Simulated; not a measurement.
# V_O (site 1) (+2) in a 24-atom cell of HfO2 (P2_1/c)

Wanted: the geometry of V_O (site 1) at charge +2 in HfO2 (P2_1/c), and the states that it brings. We take a cell of 24 host atoms with 1 O taken out.

Program: an electronic-structure code. Level of theory: plane-wave PAW DFT, r2SCAN; relaxation and single points of a defect supercell at fixed charge in a uniform background. Results are calculated unless marked as measured.

## 1. The structure

The cell holds 23 atoms: 8 Hf and 15 O. Its edges and angles: a = 7.409 Å, b = 6.731 Å, c = 7.281 Å, α = 63.7°, β = 65.5°, γ = 61.8°. It derives from HfO2 (space group P2_1/c). Nearest the centre at fractional (0.530, 0.626, 0.304): Hf6 at 2.04 Å, Hf7 at 2.05 Å, Hf4 at 2.14 Å, O10 at 2.53 Å, O22 at 2.57 Å, O20 at 2.79 Å, O21 at 2.79 Å, O17 at 2.83 Å. The cell carries charge +2.

Known beforehand: the electronic dielectric constant, principal values (4.69, 5.07, 5.10), and the static one, principal values (14.94, 18.84, 20.97), from a response run on this crystal (DFPT, PBEsol) at that run's own cell.

The cell's shortest repeat is 6.7 Å.

## 2. Relaxing the atoms, r2SCAN

Each atom starts 0.05 Å or so off its site in a random direction. Forces are taken at one point at (¼, ¼, ¼). The cell holds 2 electrons fewer than the neutral one, with a uniform background that keeps it neutral on the whole.

File qp2.relax/input.yaml:

```yaml
crystal:
  lattice:
    - [-0.87521973, 5.18131446, 5.22383692]
    - [4.23950636, 0.0, 5.22822711]
    - [5.1147261, 5.18131446, 0.00439019]
  atoms:
    - { symbol: Hf, position: [0.44512839, 0.26313306, 0.01304429] }
    - { symbol: Hf, position: [0.94512839, 0.76313306, 0.51304429] }
    - { symbol: Hf, position: [0.01304429, 0.77869425, 0.94512839] }
    - { symbol: Hf, position: [0.51304429, 0.27869425, 0.44512839] }
    - { symbol: Hf, position: [0.05487161, 0.23686694, 0.48695571] }
    - { symbol: Hf, position: [0.55487161, 0.73686694, 0.98695571] }
    - { symbol: Hf, position: [0.48695571, 0.72130575, 0.55487161] }
    - { symbol: Hf, position: [0.98695571, 0.22130575, 0.05487161] }
    - { symbol: O, position: [0.13639828, 0.84202371, 0.60597331] }
    - { symbol: O, position: [0.63639828, 0.34202371, 0.10597331] }
    - { symbol: O, position: [0.10597331, 0.41560471, 0.13639828] }
    - { symbol: O, position: [0.60597331, 0.91560471, 0.63639828] }
    - { symbol: O, position: [0.36360172, 0.65797629, 0.89402669] }
    - { symbol: O, position: [0.86360172, 0.15797629, 0.39402669] }
    - { symbol: O, position: [0.39402669, 0.08439529, 0.36360172] }
    - { symbol: O, position: [0.89402669, 0.58439529, 0.86360172] }
    - { symbol: O, position: [0.30389799, 0.04036516, 0.0295775] }
    - { symbol: O, position: [0.80389799, 0.54036516, 0.5295775] }
    - { symbol: O, position: [0.0295775, 0.12615934, 0.80389799] }
    - { symbol: O, position: [0.19610201, 0.45963484, 0.4704225] }
    - { symbol: O, position: [0.69610201, 0.95963484, 0.9704225] }
    - { symbol: O, position: [0.4704225, 0.37384066, 0.69610201] }
    - { symbol: O, position: [0.9704225, 0.87384066, 0.19610201] }
  host:
    repeats: [1, 1, 1]
    atoms:
      - { symbol: Hf, position: [0.44512839, 0.26313306, 0.01304429] }
      - { symbol: Hf, position: [0.94512839, 0.76313306, 0.51304429] }
      # ... 22 more atoms of the perfect host
total_charge: 2
basis:
  ecutwfc: 500
  xc_grid: 2
hamiltonian:
  xc: r2scan
  pseudopotentials: { kind: paw, paw: { folder: soft_1 } }
kpoints:
  mp_grid: { grid: [1, 1, 1], shift: [0.25, 0.25, 0.25] }
scf:
  occupations: { method: fixed }
  max_iter: 100
output:
  forces: true
  charged_corrections:
    epsilon: [[5.04, 0.0, 0.14], [0.0, 5.07, 0.0], [0.14, 0.0, 4.75]]
    static_epsilon: [[20.65, 0.0, 1.35], [0.0, 18.84, 0.0], [1.35, 0.0, 15.26]]
    defect_position: [0.529578, 0.626159, 0.303898]
relax:
  f_tol: 0.02
  max_steps: 80
  random_displacement: { amplitude: 0.05, seed: 1024 }
checkpoint:
  write: "../qp2.relax.run"
  compress: false
  write_wavefunctions: true
  write_every: 100000
```

Started as:

```bash
> dft run input.yaml --threads 4 --pin off --max-ram 7536MiB --backend cpu --events-out ev --progress --plain --runs-dir out
```

Numbers of over 12 decimals in the logs are rounded to 6 here.

Output:

```text
[... repeated set-up lines and file paths are left out, and long positions are rounded to six places ...]
Engine: dft, aarch64-unknown-linux-gnu
Pseudopotentials: kind: paw
Pseudopotential: Hf, paw, valence charge 26, recommended cutoff 500 eV (meta_gga), soft_1/Hf.paw
Pseudopotential: O, paw, valence charge 6, recommended cutoff 500 eV (meta_gga), soft_1/O.paw
Functional definition: r2SCAN
  parameter k0 = 0.174
  parameter k1 = 0.065
  parameter a1 = 4.9479
  exchange = r2scan_x(k0 = k0, k1 = k1, a1 = a1)
  correlation = r2scan_c
Crystal: 23 atoms, lattice volume = 276.914 Å³
Basis set: ecut = 500 eV, 7031 PW (Γ), exchange–correlation on 120×100×108 points (8 copies of the dense FFT grid, shifted against one another)
Bands: 178, of which v1, the nominal top of the filled ones, is band 148 counted from 1 (147 counted from 0)
Symmetry: 1 space group operations
k-points: 1
Non-local potential: Hf, projectors of the file, l = 0: 3, l = 1: 2, l = 2: 2, l = 3: 3
Non-local potential: O, projectors of the file, l = 0: 2, l = 1: 2, l = 2: 1
PAW form: soft (Blöchl's): semilocal exchange-correlation on the pseudo side does not see the compensation charge
PAW frozen core: Hf, regenerated for the run's functional (the file was generated under x = pbe(κ = 0.804, μ = 0.219515), c = pbe(β = 0.066725))
PAW frozen core: O, regenerated for the run's functional (the file was generated under x = pbe(κ = 0.804, μ = 0.219515), c = pbe(β = 0.066725))
PAW one-centre angular grid: Hf, 974 points (default); XC on 224 Gauss nodes
PAW one-centre angular grid: O, 302 points (default); XC on 160 Gauss nodes
Initial density: superposition of atomic densities (chi_scale 0.1, normalization cell, long waves kept (reshape's long-wave potential 0.12 eV rms))
Initial wavefunctions: pseudopotential atomic-orbital guess
Functional: x = r2scan, c = r2scan; τ floored in thin density (d = 2e-4 eV/Å³)
SCF iter   1: F=—  HF=-134483.606784 eV  |F-HF|=—  |Δ(HF+E_count)|=         —  Δρ=1.17e-1  dr2=3.38e1  dr2_τ=1.33e0  ethr=3.10e-3  ⟨swp⟩=5.0  Hψ=493  notcnv=0  defer=24
preconditioner: auto → Resta (q_TF=auto, 2.759 Å⁻¹)  ε∞=4.3  [insulator: Δε(μ)=1.957 eV  Ē_g=20.533 eV  n_scr=100 (ndim 8)  ℏωp=37.3 eV  f_vac=0.016  ε∞_Penn≈4.3]
SCF iter   2: F=—  HF=-134475.015474 eV  |F-HF|=—  |Δ(HF+E_count)|=    8.59e0  Δρ=5.33e-2  dr2=8.33e0  dr2_τ=5.27e-1  ethr=3.10e-3  ⟨swp⟩=3.0  Hψ=352  notcnv=0  defer=28
SCF iter   3: F=—  HF=-134473.289058 eV  |F-HF|=—  |Δ(HF+E_count)|=    1.73e0  Δρ=2.80e-2  dr2=2.13e0  dr2_τ=2.20e-1  ethr=2.82e-3  ⟨swp⟩=3.0  Hψ=273  notcnv=0  defer=26
SCF iter   4: F=—  HF=-134472.831212 eV  |F-HF|=—  |Δ(HF+E_count)|=   4.58e-1  Δρ=1.03e-2  dr2=2.20e-1  dr2_τ=1.38e-2  ethr=7.20e-4  ⟨swp⟩=3.0  Hψ=306  notcnv=0  defer=28
SCF iter   5: F=—  HF=-134472.940494 eV  |F-HF|=—  |Δ(HF+E_count)|=   1.09e-1  Δρ=5.03e-3  dr2=6.49e-2  dr2_τ=8.91e-3  ethr=7.42e-5  ⟨swp⟩=2.0  Hψ=343  notcnv=0  defer=28
SCF iter   6: F=—  HF=-134472.921864 eV  |F-HF|=—  |Δ(HF+E_count)|=   1.86e-2  Δρ=9.71e-4  dr2=2.73e-3  dr2_τ=3.00e-4  ethr=2.19e-5  ⟨swp⟩=3.0  Hψ=303  notcnv=0  defer=28
SCF iter   7: F=—  HF=-134472.926054 eV  |F-HF|=—  |Δ(HF+E_count)|=   4.19e-3  Δρ=6.95e-4  dr2=1.20e-3  dr2_τ=9.84e-5  ethr=9.23e-7  ⟨swp⟩=2.0  Hψ=302  notcnv=0  defer=28
SCF iter   8: F=—  HF=-134472.926216 eV  |F-HF|=—  |Δ(HF+E_count)|=   1.62e-4  Δρ=3.24e-4  dr2=2.95e-4  dr2_τ=3.68e-5  ethr=4.05e-7  ⟨swp⟩=2.0  Hψ=299  notcnv=0  defer=28
SCF iter   9: F=—  HF=-134472.926013 eV  |F-HF|=—  |Δ(HF+E_count)|=   2.03e-4  Δρ=1.04e-4  dr2=2.66e-5  dr2_τ=1.53e-6  ethr=9.97e-8  ⟨swp⟩=2.0  Hψ=301  notcnv=0  defer=28
SCF iter  10: F=-134472.926023 eV  HF=-134472.926027 eV  |F-HF|=3.91e-6  |Δ(HF+E_count)|=   1.46e-5  Δρ=4.95e-5  dr2=5.73e-6  dr2_τ=6.76e-7  ethr=3.38e-9  ⟨swp⟩=5.0  Hψ=632  notcnv=0
SCF 1 converged in 10 iterations: F = -134472.926023 eV  dr2 = 5.73e-6
  greatest PAW one-centre occupation: 0.999 electrons in one spin orbital (limit 2), on the Hf atom at site 0 (counted from 0), in its partial waves of l = 3
relax step   1: F+E_penalty+E_count = -134472.92602349 eV  Δ(F+E_penalty+E_count) = +0.000e0 eV  max|allowed force component| = 3.660e0 eV/Å  Δτ_max = 0.0000 Å  (10 SCF iters, dr2 threshold 1.00e-5 eV, accepted)
[... the SCF cycles and remarks between the steps are left out from here to the last step ...]
relax step   2: F+E_penalty+E_count = -134474.88778829 eV  Δ(F+E_penalty+E_count) = -1.962e0 eV  max|allowed force component| = 1.453e0 eV/Å  Δτ_max = 0.1949 Å  (8 SCF iters, dr2 threshold 1.00e-4 eV, accepted)
relax step   3: F+E_penalty+E_count = -134475.37531687 eV  Δ(F+E_penalty+E_count) = -4.875e-1 eV  max|allowed force component| = 4.981e-1 eV/Å  Δτ_max = 0.2000 Å  (7 SCF iters, dr2 threshold 1.00e-4 eV, accepted)
relax step   4: F+E_penalty+E_count = -134475.41363421 eV  Δ(F+E_penalty+E_count) = -3.832e-2 eV  max|allowed force component| = 2.002e-1 eV/Å  Δτ_max = 0.0487 Å  (6 SCF iters, dr2 threshold 2.91e-5 eV, accepted)
relax step   5: F+E_penalty+E_count = -134475.42013372 eV  Δ(F+E_penalty+E_count) = -6.500e-3 eV  max|allowed force component| = 3.982e-2 eV/Å  Δτ_max = 0.0293 Å  (6 SCF iters, dr2 threshold 4.71e-6 eV, accepted)
SCF iter   1: F=—  HF=-134475.418054 eV  |F-HF|=—  |Δ(HF+E_count)|=         —  Δρ=1.20e-3  dr2=2.61e-3  dr2_τ=1.95e-2  ethr=9.37e-6  ⟨swp⟩=5.0  Hψ=395  notcnv=0  defer=28
SCF iter   2: F=—  HF=-134475.420734 eV  |F-HF|=—  |Δ(HF+E_count)|=   2.68e-3  Δρ=5.36e-4  dr2=4.48e-4  dr2_τ=4.13e-5  ethr=8.83e-7  ⟨swp⟩=2.0  Hψ=348  notcnv=0  defer=28
SCF iter   3: F=—  HF=-134475.420667 eV  |F-HF|=—  |Δ(HF+E_count)|=   6.69e-5  Δρ=1.83e-4  dr2=3.58e-5  dr2_τ=3.98e-6  ethr=1.51e-7  ⟨swp⟩=2.0  Hψ=303  notcnv=0  defer=28
SCF iter   4: F=—  HF=-134475.420938 eV  |F-HF|=—  |Δ(HF+E_count)|=   2.71e-4  Δρ=7.54e-5  dr2=1.13e-5  dr2_τ=1.63e-6  ethr=1.21e-8  ⟨swp⟩=2.0  Hψ=303  notcnv=0  defer=26
SCF iter   5: F=—  HF=-134475.420932 eV  |F-HF|=—  |Δ(HF+E_count)|=   6.20e-6  Δρ=1.76e-5  dr2=7.74e-7  dr2_τ=1.28e-7  ethr=3.81e-9  ⟨swp⟩=2.0  Hψ=301  notcnv=0  defer=26
SCF iter   6: F=—  HF=-134475.420931 eV  |F-HF|=—  |Δ(HF+E_count)|=   2.62e-7  Δρ=1.13e-5  dr2=2.78e-7  dr2_τ=1.91e-8  ethr=2.61e-10  ⟨swp⟩=2.0  Hψ=301  notcnv=0  defer=26
SCF iter   7: F=-134475.420931 eV  HF=-134475.420932 eV  |F-HF|=4.44e-8  |Δ(HF+E_count)|=   9.82e-8  Δρ=6.77e-6  dr2=9.26e-8  dr2_τ=1.45e-8  ethr=3.38e-11  ⟨swp⟩=5.0  Hψ=634  notcnv=0
SCF 6 converged in 7 iterations: F = -134475.420931 eV  dr2 = 9.26e-8
relax step   6: F+E_penalty+E_count = -134475.42093150 eV  Δ(F+E_penalty+E_count) = -7.978e-4 eV  max|allowed force component| = 8.099e-3 eV/Å  Δτ_max = 0.0091 Å  (7 SCF iters, accepted)
NSCF: frozen V_eff on 1 k-points
the band table was solved once a step of the walk had ended and its energy, with any forces and stress, was formed, with the checks that follow a solve (765 applications of the Hamiltonian). They found nothing against the state; [...]
iter 1 solved again at ethr=3.13e-11 eV; its pass at ethr=3.10e-3 eV (dr2=9.27e-8 eV) is discarded
SCF iter   1: F=—  HF=-134475.420932 eV  |F-HF|=—  |Δ(HF+E_count)|=         —  Δρ=6.77e-6  dr2=9.27e-8  dr2_τ=1.45e-8  ethr=3.13e-11  ⟨swp⟩=1.0  Hψ=495  notcnv=0
SCF iter   2: F=-134475.420932 eV  HF=-134475.420932 eV  |F-HF|=5.24e-9  |Δ(HF+E_count)|=   3.11e-9  Δρ=2.47e-6  dr2=1.52e-8  dr2_τ=2.09e-9  ethr=3.13e-11  ⟨swp⟩=5.0  Hψ=627  notcnv=0
SCF 7 converged in 2 iterations: F = -134475.420932 eV  dr2 = 1.52e-8
NSCF: frozen V_eff on 1 k-points
the band table was solved once a step of the walk had ended and its energy, with any forces and stress, was formed, with the checks that follow a solve (572 applications of the Hamiltonian). They found nothing against the state; [...]
SCF converged after 2 iterations
Free energy (F): -134475.420932 eV
Harris-Foulkes:  -134475.420932 eV  (|F-HF|=5.24e-9)
Internal energy: -134475.420932 eV  (E = F + TS)
E sigma→0 (E₀):  -134475.420932 eV
Fermi energy:    12.133855 eV
--- Per-component energies (eV) ---
  E_band       = -685.926930
  E_kinetic    = 5751.630648
  E_local      = -60062.106682  (includes V_loc(G=0)·N_el)
  E_nonlocal   = 1255.990081
  E_hartree    = 28556.164777
  E_xc         = -3064.062824
  E_vxc        = -3752.355539  (∫ρ·V_xc dr)
  E_paw        = -64247.852679  (= ΣΔE_a)
  E_vpaw       = -1198.744727  (= ΣTr[D̂ρ^β])
  E_aug_tail   = 0.004652  (compensation charges beyond the density's cutoff)
  E_vtau       = 207.324564  (kinetic-family band-sum trace: ∫τ·v_τ [+ j·A + Jᵃ·Aᵃ] dr)
  E_ewald      = -42667.282222
  E_core_change = 2.093316  (= ΣΔE_core)
  E_smearing   = -0.000000  (= −TS)
  E_closure    = 0.000000  (closes the sum)
  E_deformation_potential = 43.666512  (in the stress; not in F)
  Σ components = -134475.420932   (vs F -134475.420932, Δ=0.00e0)
--- Forces (eV/Å), atoms counted from 1 ---
  atom   1  Hf    -0.00195553     0.00746170     0.00067506
  atom   2  Hf     0.00545750     0.00281324    -0.00256496
  atom   3  Hf     0.00044016    -0.00232381    -0.00493370
  atom   4  Hf     0.00240918    -0.00337689     0.00027730
  atom   5  Hf    -0.00055557    -0.00086069    -0.00136579
  atom   6  Hf    -0.00695566    -0.00228963     0.00326100
  atom   7  Hf     0.00211873     0.00798988     0.00160590
  atom   8  Hf     0.00142061    -0.00291471     0.00214081
  atom   9  O      0.00293641     0.00108156    -0.00064410
  atom  10  O      0.00225972     0.00090076    -0.00089066
  atom  11  O      0.00219387    -0.00088824    -0.00056715
  atom  12  O     -0.00216356     0.00080031    -0.00199093
  atom  13  O      0.00079636    -0.00241913     0.00323871
  atom  14  O     -0.00036216     0.00276809    -0.00166713
  atom  15  O     -0.00267036    -0.00074908     0.00115151
  atom  16  O      0.00224302    -0.00048430    -0.00045554
  atom  17  O     -0.00027268    -0.00142314    -0.00183709
  atom  18  O      0.00046590    -0.00118502     0.00200275
  atom  19  O     -0.00015391    -0.00063707     0.00119569
  atom  20  O     -0.00161988    -0.00000982    -0.00147446
  atom  21  O     -0.00131551    -0.00330421     0.00133322
  atom  22  O      0.00025262    -0.00137153     0.00054991
  atom  23  O     -0.00468273    -0.00309717    -0.00087845
  max |Σ_I F_I| component: 3.52e-3 eV/Å
--- Charged-cell corrections in eV (Makov–Payne, q = +2.000 e, ε = [[20.650, 0.000, 1.350], [0.000, 18.840, 0.000], [1.350, 0.000, 15.260]]) ---
  F (periodic)     = -134475.420932  (uncorrected; the corrections below are reported, never added to it)
  E_corr1          = +0.702778  (monopole, q²α_M/2ε̄L, of the cell on which ε is isotropic)
  F Makov-Payne    = -134474.718153  (F + E_corr1; no measured alignment; for a localised charge, not one spread in a band: unchecked)
  no potential alignment in this run, which stands beside a crystal: run the host's input off dft write-host-input, and read the two finished runs by dft place-levels (neither reads a slab, a wire or a sheet, whose cell leaves a vacuum)
--- Band table (eV) ---
  k-point 0: bands = ["-49.9117", "-49.7969", "-49.7012", "-49.5339", [... 170 left out ...] "20.8099", "21.0721", "21.2353", "21.4220"]
--- Relaxed structure (6 steps of the walk, 6 accepted, 0 SCFs on fresh bases) ---
  F+E_penalty+E_count = -134475.42093150 eV   max|allowed force component| = 8.099e-3 eV/Å
  atoms:
    - { symbol: Hf, position: [0.441218, 0.263751, 0.019983] }
    - { symbol: Hf, position: [0.959234, 0.754537, 0.503187] }
    - { symbol: Hf, position: [0.008766, 0.781222, 0.944174] }
    - { symbol: Hf, position: [0.516698, 0.248546, 0.457697] }
    - { symbol: Hf, position: [0.051998, 0.237200, 0.483499] }
    - { symbol: Hf, position: [0.560532, 0.750008, 0.961601] }
    - { symbol: Hf, position: [0.477657, 0.722971, 0.576087] }
    - { symbol: Hf, position: [0.989914, 0.221230, 0.053046] }
    - { symbol: O, position: [0.142296, 0.838621, 0.601503] }
    - { symbol: O, position: [0.616349, 0.386858, 0.132843] }
    - { symbol: O, position: [0.110149, 0.414944, 0.130821] }
    - { symbol: O, position: [0.604236, 0.904900, 0.643267] }
    - { symbol: O, position: [0.365865, 0.655271, 0.892762] }
    - { symbol: O, position: [0.860104, 0.154970, 0.398778] }
    - { symbol: O, position: [0.403623, 0.073092, 0.360633] }
    - { symbol: O, position: [0.894031, 0.586474, 0.858848] }
    - { symbol: O, position: [0.306212, 0.024257, 0.051315] }
    - { symbol: O, position: [0.798358, 0.539683, 0.521906] }
    - { symbol: O, position: [0.047048, 0.123586, 0.797385] }
    - { symbol: O, position: [0.210840, 0.469276, 0.445582] }
    - { symbol: O, position: [0.691440, 0.960641, 0.974163] }
    - { symbol: O, position: [0.466976, 0.383320, 0.681725] }
    - { symbol: O, position: [0.947563, 0.889841, 0.193414] }
```

Run time: 30 s. Hardware: 4 threads of Arm Neoverse V2, shared host; peak memory 0.79 GiB.

The steps of the relaxation:

| step | energy less that of the first step (eV) | largest force component (eV/Å) |
| --- | --- | --- |
| 1 | 0.0000 | 3.6597 |
| 2 | -1.9618 | 1.4532 |
| 3 | -2.4493 | 0.4981 |
| 4 | -2.4876 | 0.2002 |
| 5 | -2.4941 | 0.0398 |
| 6 | -2.4949 | 0.0081 |

The atoms that moved most (Å, from the sites as typed, ahead of the random displacement, the mean shift of all atoms taken out):

| atom | dx | dy | dz | length |
| --- | --- | --- | --- | --- |
| O10 | 0.346 | 0.038 | 0.127 | 0.370 |
| Hf4 | -0.066 | 0.087 | -0.141 | 0.178 |
| O20 | -0.099 | -0.050 | 0.125 | 0.166 |
| Hf6 | -0.078 | -0.100 | 0.095 | 0.159 |
| O23 | 0.075 | -0.130 | -0.039 | 0.155 |
| O17 | 0.041 | 0.127 | -0.075 | 0.153 |
| Hf7 | 0.124 | 0.064 | -0.043 | 0.146 |
| O19 | -0.059 | 0.059 | 0.075 | 0.112 |

Final coordinates:

```xyz
23
Lattice="-0.8752 5.1813 5.2238 4.2395 0.0000 5.2282 5.1147 5.1813 0.0044" Properties=species:S:1:pos:R:3 pbc="T T T"
Hf    0.8342    2.3896    3.6839
Hf    4.9330    7.5773    8.9580
Hf    8.1335    4.9375    4.1343
Hf    2.9425    5.0486    4.0006
Hf    3.4331    2.7746    1.5139
Hf    7.6074    7.8866    6.8536
Hf    5.5935    5.4598    6.2776
Hf    0.3428    5.4039    6.3280
O     6.5073    3.8539    5.1305
O     1.7801    3.8818    5.2429
O     2.3319    1.2485    2.7454
O     6.5976    6.4637    7.8903
O     7.0240    6.5213    5.3410
O     1.9439    6.5227    5.3050
O     1.8012    3.9598    2.4922
O     6.0967    9.0822    7.7403
O     0.0973    1.8525    1.7266
O     4.2587    6.8407    6.9944
O     4.5612    4.3753    0.8954
O     4.0840    3.4011    3.5568
O     8.4501    8.6300    8.6387
O     4.7032    5.9518    4.4465
O     3.9324    5.9118    9.6031
```

The largest force component ends at 0.0081 eV/Å, within the tolerance of 0.02 eV/Å. The energy fell by 2.49 eV, counted from the randomly displaced start.

Neighbours of the ideal centre at the end:

| atom | distance (Å) |
| --- | --- |
| O10 | 2.166 |
| Hf7 | 2.185 |
| Hf6 | 2.196 |
| Hf4 | 2.311 |
| O22 | 2.476 |
| O20 | 2.670 |
| O17 | 2.695 |
| O18 | 2.745 |
| O21 | 2.765 |

(Continued in part 2 of 2.)

[Logs are printed without paths, hosts, clocks, repeated set-up lines and the standing remarks that a program may print on its own settings, such as how far it seeks lower states.]

[Hosts, paths, dates, database ids (printed as entryN), source tags and the programs' standing remarks are cut or masked in the printed files.]

[A defect's name tells the site on which it was built; relaxed atoms can leave that site.]

[For some hosts the program warned that the k-mesh of the response run may be too coarse for force constants and the static dielectric constant; such warnings are not shown here.]
